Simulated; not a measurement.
## V_O in SnO2 (P4_2/mnm), charge −1

Aim: the structure, spin and electronic states of V_O in SnO2 (P4_2/mnm) with charge −1. The model is a cell of 72 host atoms with 1 O taken out.

Program: an electronic-structure code. Level of theory: plane-wave PAW DFT, r2SCAN; relaxation and single points of a defect supercell at fixed charge in a uniform background. Results are calculated unless marked as measured.

## 1. Starting point

The cell holds 71 atoms: 24 Sn and 47 O. Its edges and angles: a = 9.516 Å, b = 9.516 Å, c = 9.602 Å, α = 90.0°, β = 90.0°, γ = 90.0°. It derives from SnO2 (space group P4_2/mnm). Nearest the centre at fractional (0.403, 0.597, 0.500): Sn25 at 2.06 Å, Sn61 at 2.07 Å, Sn67 at 2.07 Å, O44 at 2.61 Å, O70 at 2.92 Å, O64 at 2.92 Å, O18 at 2.92 Å, O12 at 2.92 Å. The cell carries charge −1.

Screening for the image-charge correction: ε∞ = (4.60, 4.60, 4.91), ε0 = (13.48, 13.48, 10.42), from a response run on this crystal (DFPT, PBEsol) at that run's own cell.

The cell's shortest repeat is 9.5 Å.

The total moment is held at 1 μB.

## 2. Relaxation, r2SCAN

Each atom starts 0.05 Å or so off its site in a random direction: a symmetric start keeps its symmetry, and would miss off-centre moves and Jahn–Teller distortions. Forces are taken at one point at (¼, ¼, ¼). The cell holds 1 electron more than the neutral one, with a uniform background that keeps it neutral on the whole. The electron count is odd, so at least one spin is unpaired; this run locks the moment at 1 μB.

Input file qm1_M1.relax/input.yaml:

```yaml
crystal:
  lattice:
    - [9.51550307, 0.0, 0.0]
    - [0.0, 9.51550307, 0.0]
    - [0.0, 0.0, 9.60204439]
  atoms:
    - { symbol: Sn, position: [0.25, 0.25, 0.16666667] }
    - { symbol: Sn, position: [0.0, 0.0, 0.0] }
    - { symbol: O, position: [0.09702862, 0.40297138, 0.16666667] }
    - { symbol: O, position: [0.40297138, 0.09702862, 0.16666667] }
    - { symbol: O, position: [0.15297138, 0.15297138, 0.0] }
    - { symbol: O, position: [0.34702862, 0.34702862, 0.0] }
    - { symbol: Sn, position: [0.25, 0.25, 0.5] }
    - { symbol: Sn, position: [0.0, 0.0, 0.33333333] }
    - { symbol: O, position: [0.09702862, 0.40297138, 0.5] }
    - { symbol: O, position: [0.40297138, 0.09702862, 0.5] }
    - { symbol: O, position: [0.15297138, 0.15297138, 0.33333333] }
    - { symbol: O, position: [0.34702862, 0.34702862, 0.33333333] }
    - { symbol: Sn, position: [0.25, 0.25, 0.83333333] }
    - { symbol: Sn, position: [0.0, 0.0, 0.66666667] }
    - { symbol: O, position: [0.09702862, 0.40297138, 0.83333333] }
    - { symbol: O, position: [0.40297138, 0.09702862, 0.83333333] }
    - { symbol: O, position: [0.15297138, 0.15297138, 0.66666667] }
    - { symbol: O, position: [0.34702862, 0.34702862, 0.66666667] }
    - { symbol: Sn, position: [0.25, 0.75, 0.16666667] }
    - { symbol: Sn, position: [0.0, 0.5, 0.0] }
    - { symbol: O, position: [0.09702862, 0.90297138, 0.16666667] }
    - { symbol: O, position: [0.40297138, 0.59702862, 0.16666667] }
    - { symbol: O, position: [0.15297138, 0.65297138, 0.0] }
    - { symbol: O, position: [0.34702862, 0.84702862, 0.0] }
    - { symbol: Sn, position: [0.25, 0.75, 0.5] }
    - { symbol: Sn, position: [0.0, 0.5, 0.33333333] }
    - { symbol: O, position: [0.09702862, 0.90297138, 0.5] }
    - { symbol: O, position: [0.15297138, 0.65297138, 0.33333333] }
    - { symbol: O, position: [0.34702862, 0.84702862, 0.33333333] }
    - { symbol: Sn, position: [0.25, 0.75, 0.83333333] }
    - { symbol: Sn, position: [0.0, 0.5, 0.66666667] }
    - { symbol: O, position: [0.09702862, 0.90297138, 0.83333333] }
    - { symbol: O, position: [0.40297138, 0.59702862, 0.83333333] }
    - { symbol: O, position: [0.15297138, 0.65297138, 0.66666667] }
    - { symbol: O, position: [0.34702862, 0.84702862, 0.66666667] }
    - { symbol: Sn, position: [0.75, 0.25, 0.16666667] }
    - { symbol: Sn, position: [0.5, 0.0, 0.0] }
    - { symbol: O, position: [0.59702862, 0.40297138, 0.16666667] }
    - { symbol: O, position: [0.90297138, 0.09702862, 0.16666667] }
    - { symbol: O, position: [0.65297138, 0.15297138, 0.0] }
    - { symbol: O, position: [0.84702862, 0.34702862, 0.0] }
    - { symbol: Sn, position: [0.75, 0.25, 0.5] }
    - { symbol: Sn, position: [0.5, 0.0, 0.33333333] }
    - { symbol: O, position: [0.59702862, 0.40297138, 0.5] }
    - { symbol: O, position: [0.90297138, 0.09702862, 0.5] }
    - { symbol: O, position: [0.65297138, 0.15297138, 0.33333333] }
    - { symbol: O, position: [0.84702862, 0.34702862, 0.33333333] }
    - { symbol: Sn, position: [0.75, 0.25, 0.83333333] }
    - { symbol: Sn, position: [0.5, 0.0, 0.66666667] }
    - { symbol: O, position: [0.59702862, 0.40297138, 0.83333333] }
    - { symbol: O, position: [0.90297138, 0.09702862, 0.83333333] }
    - { symbol: O, position: [0.65297138, 0.15297138, 0.66666667] }
    - { symbol: O, position: [0.84702862, 0.34702862, 0.66666667] }
    - { symbol: Sn, position: [0.75, 0.75, 0.16666667] }
    - { symbol: Sn, position: [0.5, 0.5, 0.0] }
    - { symbol: O, position: [0.59702862, 0.90297138, 0.16666667] }
    - { symbol: O, position: [0.90297138, 0.59702862, 0.16666667] }
    - { symbol: O, position: [0.65297138, 0.65297138, 0.0] }
    - { symbol: O, position: [0.84702862, 0.84702862, 0.0] }
    - { symbol: Sn, position: [0.75, 0.75, 0.5] }
    - { symbol: Sn, position: [0.5, 0.5, 0.33333333] }
    - { symbol: O, position: [0.59702862, 0.90297138, 0.5] }
    - { symbol: O, position: [0.90297138, 0.59702862, 0.5] }
    - { symbol: O, position: [0.65297138, 0.65297138, 0.33333333] }
    - { symbol: O, position: [0.84702862, 0.84702862, 0.33333333] }
    - { symbol: Sn, position: [0.75, 0.75, 0.83333333] }
    - { symbol: Sn, position: [0.5, 0.5, 0.66666667] }
    - { symbol: O, position: [0.59702862, 0.90297138, 0.83333333] }
    - { symbol: O, position: [0.90297138, 0.59702862, 0.83333333] }
    - { symbol: O, position: [0.65297138, 0.65297138, 0.66666667] }
    - { symbol: O, position: [0.84702862, 0.84702862, 0.66666667] }
  host:
    repeats: [2, 2, 3]
    atoms:
      - { symbol: Sn, position: [0.5, 0.5, 0.5] }
      - { symbol: Sn, position: [0.0, 0.0, 0.0] }
      - { symbol: O, position: [0.19405723, 0.80594277, 0.5] }
      - { symbol: O, position: [0.80594277, 0.19405723, 0.5] }
      - { symbol: O, position: [0.30594277, 0.30594277, 0.0] }
      - { symbol: O, position: [0.69405723, 0.69405723, 0.0] }
total_charge: -1
basis:
  ecutwfc: 500
  xc_grid: 2
hamiltonian:
  xc: r2scan
  pseudopotentials: { kind: paw, paw: { folder: soft_1 } }
kpoints:
  mp_grid: { grid: [1, 1, 1], shift: [0.25, 0.25, 0.25] }
magnetization:
  spin_polarized: true
  initial_magnetization: 1
  spin_locking: { lock_magnetization: hard }
scf:
  occupations: { method: fixed }
  max_iter: 60
output:
  forces: true
  charged_corrections:
    epsilon: [4.6, 4.6, 4.91]
    static_epsilon: [13.48, 13.48, 10.42]
    defect_position: [0.402971, 0.597029, 0.5]
relax:
  f_tol: 0.02
  max_steps: 80
  random_displacement: { amplitude: 0.05, seed: 6417 }
checkpoint:
  write: "../qm1_M1.relax.run"
  compress: false
  write_wavefunctions: true
  write_every: 100000
```

Started as:

```bash
> dft run input.yaml --threads 4 --pin off --max-ram 15073MiB --backend cpu --events-out ev --progress --plain --runs-dir out
```

Numbers of over 12 decimals in the logs are rounded to 6 here.

The program printed:

```text
[... repeated set-up lines and file paths are left out, and long positions are rounded to six places ...]
Warning: This run holds its total moment fixed (magnetization.spin_locking.lock_magnetization: hard) and mixes its density by anderson or broyden (scf.mixing.algorithm, typed or taken by auto). [...]
Engine: dft, aarch64-unknown-linux-gnu
Pseudopotentials: kind: paw
Pseudopotential: Sn, paw, valence charge 14, recommended cutoff 500 eV (meta_gga), soft_1/Sn.paw
Pseudopotential: O, paw, valence charge 6, recommended cutoff 500 eV (meta_gga), soft_1/O.paw
Functional definition: r2SCAN
  parameter k0 = 0.174
  parameter k1 = 0.065
  parameter a1 = 4.9479
  exchange = r2scan_x(k0 = k0, k1 = k1, a1 = a1)
  correlation = r2scan_c
Crystal: 71 atoms, lattice volume = 869.415 Å³
Basis set: ecut = 500 eV, 22119 PW (Γ), exchange–correlation on 144×144×144 points (8 copies of the dense FFT grid, shifted against one another)
Bands: 381, of which v1, the nominal top of the filled ones, is band 310 counted from 1 (309 counted from 0)
Symmetry: 1 space group operations
k-points: 1
Non-local potential: Sn, projectors of the file, l = 0: 2, l = 1: 2, l = 2: 2, l = 3: 1
Non-local potential: O, projectors of the file, l = 0: 2, l = 1: 2, l = 2: 1
PAW form: soft (Blöchl's): semilocal exchange-correlation on the pseudo side does not see the compensation charge
PAW frozen core: Sn, regenerated for the run's functional (the file was generated under x = pbe(κ = 0.804, μ = 0.219515), c = pbe(β = 0.066725))
PAW frozen core: O, regenerated for the run's functional (the file was generated under x = pbe(κ = 0.804, μ = 0.219515), c = pbe(β = 0.066725))
PAW one-centre angular grid: Sn, 590 points (default); XC on 160 Gauss nodes
PAW one-centre angular grid: O, 302 points (default); XC on 160 Gauss nodes
Initial density: superposition of atomic densities (chi_scale 0.1, normalization cell, long waves kept (reshape's long-wave potential 0.26 eV rms))
Starting moments: Σ|m| = 1 μB on 71 of 71 sites
Initial wavefunctions: pseudopotential atomic-orbital guess
Functional: x = r2scan, c = r2scan; τ floored in thin density (d = 2e-4 eV/Å³)
SCF iter   1: F=—  HF=-171648.130505 eV  |F-HF|=—  |Δ(HF+E_count)|=         —  Δρ=3.99e-2 (↑3.90e-2 ↓3.99e-2)  dr2=4.42e1  dr2_τ=1.50e0  dr2_m=8.19e-3  M=1.000 μB ∫|m|=1.012 μB  β_m=1.20  ethr=3.10e-3  ⟨swp⟩=4.0  Hψ=2441  notcnv=0  defer=138
preconditioner: auto → Resta (q_TF=auto, 2.578 Å⁻¹)  ε∞=3.2  [insulator: Δε(μ)=0.434 eV  Ē_g=21.039 eV  n_scr=250 (ndim 8)  ℏωp=31.3 eV  f_vac=0.000  ε∞_Penn≈3.2]
spin=Collinear: Resta preconditioning applied to the charge; magnetization (m = ρ↑ − ρ↓) channel mixes plain (no charge-response kernel on spin).
SCF iter   2: F=—  HF=-171645.465226 eV  |F-HF|=—  |Δ(HF+E_count)|=    2.67e0  Δρ=2.59e-2 (↑2.59e-2 ↓2.58e-2)  dr2=1.69e1  dr2_τ=1.19e-1  dr2_m=2.51e-4  M=1.000 μB ∫|m|=1.075 μB  β_m=1.20  ethr=3.10e-3  ⟨swp⟩=3.0  Hψ=1335  notcnv=0  defer=136  κ⁻¹=1.0e0(r=1)
SCF iter   3: F=—  HF=-171646.037686 eV  |F-HF|=—  |Δ(HF+E_count)|=   5.72e-1  Δρ=1.32e-2 (↑1.31e-2 ↓1.32e-2)  dr2=3.04e0  dr2_τ=4.34e-2  dr2_m=1.81e-4  M=1.000 μB ∫|m|=1.106 μB  β_m=1.20  ethr=2.73e-3  ⟨swp⟩=3.0  Hψ=1256  notcnv=0  defer=138  κ⁻¹=8.8e-2(r=2)
SCF iter   4: F=—  HF=-171646.393765 eV  |F-HF|=—  |Δ(HF+E_count)|=   3.56e-1  Δρ=6.31e-3 (↑6.31e-3 ↓6.26e-3)  dr2=5.74e-1  dr2_τ=1.48e-2  dr2_m=7.40e-5  M=1.000 μB ∫|m|=1.100 μB  β_m=1.20  ethr=4.92e-4  ⟨swp⟩=3.0  Hψ=1255  notcnv=0  defer=139  κ⁻¹=1.4e-2(r=3)
SCF iter   5: F=—  HF=-171646.499744 eV  |F-HF|=—  |Δ(HF+E_count)|=   1.06e-1  Δρ=1.27e-3 (↑1.27e-3 ↓1.22e-3)  dr2=3.05e-2  dr2_τ=6.48e-4  dr2_m=4.09e-5  M=1.000 μB ∫|m|=1.091 μB  β_m=1.20  ethr=9.28e-5  ⟨swp⟩=3.0  Hψ=1117  notcnv=0  defer=139  κ⁻¹=2.5e-4(r=4)
SCF iter   6: F=—  HF=-171646.516543 eV  |F-HF|=—  |Δ(HF+E_count)|=   1.68e-2  Δρ=5.49e-4 (↑4.87e-4 ↓5.49e-4)  dr2=3.95e-3  dr2_τ=1.18e-4  dr2_m=9.98e-5  M=1.000 μB ∫|m|=1.093 μB  β_m=1.20  ethr=4.92e-6  ⟨swp⟩=3.0  Hψ=1193  notcnv=0  defer=139  κ⁻¹=8.2e-5(r=5)
SCF iter   7: F=—  HF=-171646.519870 eV  |F-HF|=—  |Δ(HF+E_count)|=   3.33e-3  Δρ=2.40e-4 (↑2.40e-4 ↓2.38e-4)  dr2=9.98e-4  dr2_τ=2.45e-5  dr2_m=4.68e-6  M=1.000 μB ∫|m|=1.092 μB  β_m=1.20  ethr=6.38e-7  ⟨swp⟩=2.0  Hψ=1127  notcnv=0  defer=139  κ⁻¹=2.6e-5(r=6)
SCF iter   8: F=—  HF=-171646.520045 eV  |F-HF|=—  |Δ(HF+E_count)|=   1.74e-4  Δρ=9.73e-5 (↑9.73e-5 ↓9.41e-5)  dr2=2.08e-4  dr2_τ=3.78e-6  dr2_m=1.95e-6  M=1.000 μB ∫|m|=1.092 μB  β_m=1.20  ethr=1.61e-7  ⟨swp⟩=2.0  Hψ=1120  notcnv=0  defer=139  κ⁻¹=6.2e-6(r=7)
SCF iter   9: F=—  HF=-171646.520087 eV  |F-HF|=—  |Δ(HF+E_count)|=   4.23e-5  Δρ=3.08e-5 (↑3.08e-5 ↓3.00e-5)  dr2=2.40e-5  dr2_τ=2.98e-7  dr2_m=2.16e-7  M=1.000 μB ∫|m|=1.092 μB  β_m=1.20  ethr=3.36e-8  ⟨swp⟩=2.0  Hψ=1251  notcnv=0  defer=139  κ⁻¹=1.4e-6(r=8)
SCF iter  10: F=-171646.520100 eV  HF=-171646.520101 eV  |F-HF|=1.16e-6  |Δ(HF+E_count)|=   1.36e-5  Δρ=1.59e-5 (↑1.59e-5 ↓1.57e-5)  dr2=3.45e-6  dr2_τ=1.27e-7  dr2_m=1.50e-8  M=1.000 μB ∫|m|=1.092 μB  ethr=1.62e-9  ⟨swp⟩=4.0  Hψ=2258  notcnv=0
SCF 1 converged in 10 iterations: F = -171646.520100 eV  dr2 = 3.45e-6
  greatest PAW one-centre occupation: 0.996 electrons in one spin orbital (limit 2), on the Sn atom at site 59 (counted from 0), in its partial waves of l = 2
relax step   1: F+E_penalty+E_count = -171646.52009967 eV  Δ(F+E_penalty+E_count) = +0.000e0 eV  max|allowed force component| = 2.312e0 eV/Å  Δτ_max = 0.0000 Å  (10 SCF iters, dr2 threshold 1.00e-5 eV, accepted)
[... the SCF cycles and remarks between the steps are left out from here to the last step ...]
relax step   2: F+E_penalty+E_count = -171648.03129400 eV  Δ(F+E_penalty+E_count) = -1.511e0 eV  max|allowed force component| = 1.080e0 eV/Å  Δτ_max = 0.1475 Å  (7 SCF iters, dr2 threshold 1.00e-4 eV, accepted)
relax step   3: F+E_penalty+E_count = -171648.31433867 eV  Δ(F+E_penalty+E_count) = -2.830e-1 eV  max|allowed force component| = 6.309e-2 eV/Å  Δτ_max = 0.0652 Å  (7 SCF iters, dr2 threshold 7.29e-5 eV, accepted)
relax step   4: F+E_penalty+E_count = -171648.31827771 eV  Δ(F+E_penalty+E_count) = -3.939e-3 eV  max|allowed force component| = 6.831e-2 eV/Å  Δτ_max = 0.0281 Å  (10 SCF iters, accepted)
relax step   5: F+E_penalty+E_count = -171648.31938740 eV  Δ(F+E_penalty+E_count) = -1.110e-3 eV  max|allowed force component| = 2.166e-2 eV/Å  Δτ_max = 0.0072 Å  (8 SCF iters, accepted)
SCF iter   1: F=—  HF=-171648.318467 eV  |F-HF|=—  |Δ(HF+E_count)|=         —  Δρ=1.21e-4 (↑1.21e-4 ↓1.20e-4)  dr2=4.10e-4  dr2_τ=3.78e-4  dr2_m=6.14e-7  M=1.000 μB ∫|m|=1.093 μB  β_m=1.20  ethr=3.84e-7  ⟨swp⟩=5.0  Hψ=1664  notcnv=0  defer=139
SCF iter   2: F=—  HF=-171648.318607 eV  |F-HF|=—  |Δ(HF+E_count)|=   1.40e-4  Δρ=7.22e-5 (↑7.22e-5 ↓7.14e-5)  dr2=9.86e-5  dr2_τ=1.12e-6  dr2_m=4.25e-8  M=1.000 μB ∫|m|=1.093 μB  β_m=1.20  ethr=6.62e-8  ⟨swp⟩=2.0  Hψ=1443  notcnv=0  defer=133  κ⁻¹=1.0e0(r=1)
SCF iter   3: F=—  HF=-171648.319677 eV  |F-HF|=—  |Δ(HF+E_count)|=   1.07e-3  Δρ=4.24e-5 (↑4.23e-5 ↓4.24e-5)  dr2=3.19e-5  dr2_τ=4.55e-7  dr2_m=4.05e-9  M=1.000 μB ∫|m|=1.093 μB  β_m=1.20  ethr=1.59e-8  ⟨swp⟩=2.0  Hψ=1247  notcnv=0  defer=130  κ⁻¹=3.3e-2(r=2)
SCF iter   4: F=—  HF=-171648.319685 eV  |F-HF|=—  |Δ(HF+E_count)|=   7.84e-6  Δρ=1.37e-5 (↑1.36e-5 ↓1.37e-5)  dr2=4.35e-6  dr2_τ=5.47e-8  dr2_m=3.48e-9  M=1.000 μB ∫|m|=1.092 μB  β_m=1.20  ethr=5.16e-9  ⟨swp⟩=2.0  Hψ=1251  notcnv=0  defer=130  κ⁻¹=1.2e-3(r=3)
SCF iter   5: F=—  HF=-171648.319687 eV  |F-HF|=—  |Δ(HF+E_count)|=   2.59e-6  Δρ=7.34e-6 (↑7.34e-6 ↓7.33e-6)  dr2=1.48e-6  dr2_τ=1.47e-8  dr2_m=2.61e-9  M=1.000 μB ∫|m|=1.093 μB  β_m=1.20  ethr=7.02e-10  ⟨swp⟩=2.0  Hψ=1237  notcnv=0  defer=130  κ⁻¹=4.8e-4(r=4)
SCF iter   6: F=—  HF=-171648.319688 eV  |F-HF|=—  |Δ(HF+E_count)|=   4.31e-7  Δρ=1.81e-6 (↑1.81e-6 ↓1.65e-6)  dr2=7.64e-8  dr2_τ=9.05e-10  dr2_m=2.63e-9  M=1.000 μB ∫|m|=1.093 μB  β_m=1.20  ethr=1.62e-11  ⟨swp⟩=3.0  Hψ=2915  notcnv=0  κ⁻¹=1.1e-4(r=5)
SCF iter   7: F=-171648.319688 eV  HF=-171648.319688 eV  |F-HF|=4.31e-8  |Δ(HF+E_count)|=   2.23e-8  Δρ=1.09e-6 (↑1.09e-6 ↓1.04e-6)  dr2=2.08e-8  dr2_τ=3.90e-10  dr2_m=2.74e-10  M=1.000 μB ∫|m|=1.093 μB  ethr=1.23e-11  ⟨swp⟩=3.5  Hψ=2005  notcnv=0
SCF 6 converged in 7 iterations: F = -171648.319688 eV  dr2 = 2.08e-8
relax step   6: F+E_penalty+E_count = -171648.31968766 eV  Δ(F+E_penalty+E_count) = -3.003e-4 eV  max|allowed force component| = 1.742e-2 eV/Å  Δτ_max = 0.0035 Å  (7 SCF iters, accepted)
NSCF: frozen V_eff on 1 k-points
the band table was solved once a step of the walk had ended and its energy, with any forces and stress, was formed, with the checks that follow a solve (3312 applications of the Hamiltonian). They found nothing against the state; [...]
iter 1 solved again at ethr=3.37e-12 eV; its pass at ethr=3.10e-3 eV (dr2=2.09e-8 eV) is discarded
SCF iter   1: F=—  HF=-171648.319688 eV  |F-HF|=—  |Δ(HF+E_count)|=         —  Δρ=1.09e-6 (↑1.09e-6 ↓1.04e-6)  dr2=2.08e-8  dr2_τ=3.90e-10  dr2_m=2.73e-10  M=1.000 μB ∫|m|=1.093 μB  β_m=1.20  ethr=3.37e-12  ⟨swp⟩=2.0  Hψ=2707  notcnv=0
SCF iter   2: F=-171648.319688 eV  HF=-171648.319688 eV  |F-HF|=2.52e-8  |Δ(HF+E_count)|=   2.37e-8  Δρ=7.85e-7 (↑7.85e-7 ↓7.64e-7)  dr2=1.16e-8  dr2_τ=2.04e-10  dr2_m=2.04e-11  M=1.000 μB ∫|m|=1.093 μB  ethr=3.35e-12  ⟨swp⟩=3.0  Hψ=1391  notcnv=0
SCF 7 converged in 2 iterations: F = -171648.319688 eV  dr2 = 1.16e-8
NSCF: frozen V_eff on 1 k-points
the band table was solved once a step of the walk had ended and its energy, with any forces and stress, was formed, with the checks that follow a solve (2425 applications of the Hamiltonian). They found nothing against the state; [...]
SCF converged after 2 iterations
Stability not checked: this state was not tested for a lower state beside it, because the mixer in use, unlike msr1, does not test its closes by its own steps (another_mixer; see scf.mixing.algorithm and scf.lower_state_search)
Magnetization: 1.0000 μB (310.0000 up, 309.0000 down)
Absolute magnetization: 1.0793 μB (∫|ρ↑−ρ↓|, with the PAW one-centre terms)
Spin contamination: 0.0007 ħ² per cell (⟨S²⟩ above its minimum at these occupations)
Per-site moments (μB) at R_I (Å): [(0.010509, 0.849095), (0.00903586, 0.848211), (0.00538181, 0.849095), [... 68 left out ...]
Free energy (F): -171648.319688 eV
Harris-Foulkes:  -171648.319688 eV  (|F-HF|=2.52e-8)
Internal energy: -171648.319688 eV  (E = F + TS)
E sigma→0 (E₀):  -171648.319688 eV
Fermi energy:    11.907326 (↑ 11.907326, ↓ 10.002906) eV
--- Per-component energies (eV) ---
  E_band       = -1963.496331
  E_kinetic    = 12102.423212
  E_local      = -38330.632351  (includes V_loc(G=0)·N_el)
  E_nonlocal   = 5925.791175
  E_hartree    = 17516.373705
  E_xc         = -6097.118157
  E_vxc        = -6828.030785  (∫ρ·V_xc dr)
  E_paw        = -113350.719651  (= ΣΔE_a)
  E_vpaw       = -10294.271169  (= ΣTr[D̂ρ^β])
  E_aug_tail   = 0.014465  (compensation charges beyond the density's cutoff)
  E_vtau       = 428.460887  (kinetic-family band-sum trace: ∫τ·v_τ [+ j·A + Jᵃ·Aᵃ] dr)
  E_ewald      = -49430.598562
  E_core_change = 16.146476  (= ΣΔE_core)
  E_smearing   = -0.000000  (= −TS)
  E_closure    = 0.000000  (closes the sum)
  E_deformation_potential = -17.544838  (in the stress; not in F)
  Σ components = -171648.319688   (vs F -171648.319688, Δ=0.00e0)
--- Forces (eV/Å), atoms counted from 1 ---
  atom   1  Sn    -0.00087340     0.00075731     0.00026657
  atom   2  Sn     0.00262784     0.00065503     0.00271951
  [... 15 atoms left out ...]
  atom  18  O      0.00001288     0.00363516    -0.00077482
  [... 6 atoms left out ...]
  atom  25  Sn     0.01672639    -0.01741180    -0.00085644
  [... 2 atoms left out ...]
  atom  28  O     -0.00583113    -0.00081532    -0.00677539
  [... 5 atoms left out ...]
  atom  34  O     -0.00692366    -0.00193841     0.00646761
  atom  35  O      0.00240255     0.00604657     0.00718168
  [... 8 atoms left out ...]
  atom  44  O     -0.00645658     0.00773876     0.00271378
  [... 16 atoms left out ...]
  atom  61  Sn    -0.00040308    -0.00135179     0.00108339
  [... 2 atoms left out ...]
  atom  64  O      0.00072529     0.00145335    -0.00003582
  [... 2 atoms left out ...]
  atom  67  Sn     0.00602204    -0.00625471     0.00791901
  [... 2 atoms left out ...]
  atom  70  O     -0.00473798    -0.00047105    -0.00144624
  [... 1 atom left out ...]
  max |Σ_I F_I| component: 1.37e-3 eV/Å
--- Charged-cell corrections in eV (Makov–Payne, q = -1.000 e, ε = [13.480, 13.480, 10.420]) ---
  F (periodic)     = -171648.319688  (uncorrected; the corrections below are reported, never added to it)
  E_corr1          = +0.171879  (monopole, q²α_M/2ε̄L, of the cell on which ε is isotropic)
  F Makov-Payne    = -171648.147808  (F + E_corr1; no measured alignment; for a localised charge, not one spread in a band: unchecked)
  no potential alignment in this run, which stands beside a crystal: run the host's input off dft write-host-input, and read the two finished runs by dft place-levels (neither reads a slab, a wire or a sheet, whose cell leaves a vacuum)
--- Band table (eV) ---
  k-point 0 ↑: bands = ["-12.7691", "-12.7585", "-12.7321", "-12.6686", [... 373 left out ...] "20.6678", "20.7883", "20.8235", "20.8399"]
  k-point 0 ↓: bands = ["-12.7582", "-12.7488", "-12.7239", "-12.6575", [... 373 left out ...] "20.7055", "20.8247", "20.8620", "20.8794"]
--- Relaxed structure (6 steps of the walk, 6 accepted, 0 SCFs on fresh bases) ---
  F+E_penalty+E_count = -171648.31968766 eV   max|allowed force component| = 1.742e-2 eV/Å
  atoms:
    - { symbol: Sn, position: [0.249758, 0.250523, 0.166788] }
    - { symbol: Sn, position: [-0.001001, 0.001382, 0.000198] }
    [... 15 atoms left out ...]
    - { symbol: O, position: [0.344934, 0.347778, 0.665564] }
    [... 6 atoms left out ...]
    - { symbol: Sn, position: [0.253038, 0.747362, 0.500326] }
    [... 2 atoms left out ...]
    - { symbol: O, position: [0.156044, 0.649941, 0.334035] }
    [... 5 atoms left out ...]
    - { symbol: O, position: [0.155826, 0.650027, 0.666241] }
    - { symbol: O, position: [0.350324, 0.844517, 0.666557] }
    [... 8 atoms left out ...]
    - { symbol: O, position: [0.598110, 0.402209, 0.500087] }
    [... 16 atoms left out ...]
    - { symbol: Sn, position: [0.494366, 0.506040, 0.338818] }
    [... 2 atoms left out ...]
    - { symbol: O, position: [0.652457, 0.655472, 0.334903] }
    [... 2 atoms left out ...]
    - { symbol: Sn, position: [0.493771, 0.506618, 0.661042] }
    [... 2 atoms left out ...]
    - { symbol: O, position: [0.651934, 0.656128, 0.665491] }
    [... 1 atom left out ...]
```

It took 6 min on 4 threads of Arm Neoverse V2, shared host; peak memory 4.8 GiB.

(Continued in part 2 of 2.)

[Logs are printed without paths, hosts, clocks, repeated set-up lines and the standing remarks that a program may print on its own settings, such as how far it seeks lower states.]

[Hosts, paths, dates, database ids (printed as entryN), source tags and the programs' standing remarks are cut or masked in the printed files.]

[A defect's name tells the site on which it was built; relaxed atoms can leave that site.]

[For some hosts the program warned that the k-mesh of the response run may be too coarse for force constants and the static dielectric constant; such warnings are not shown here.]
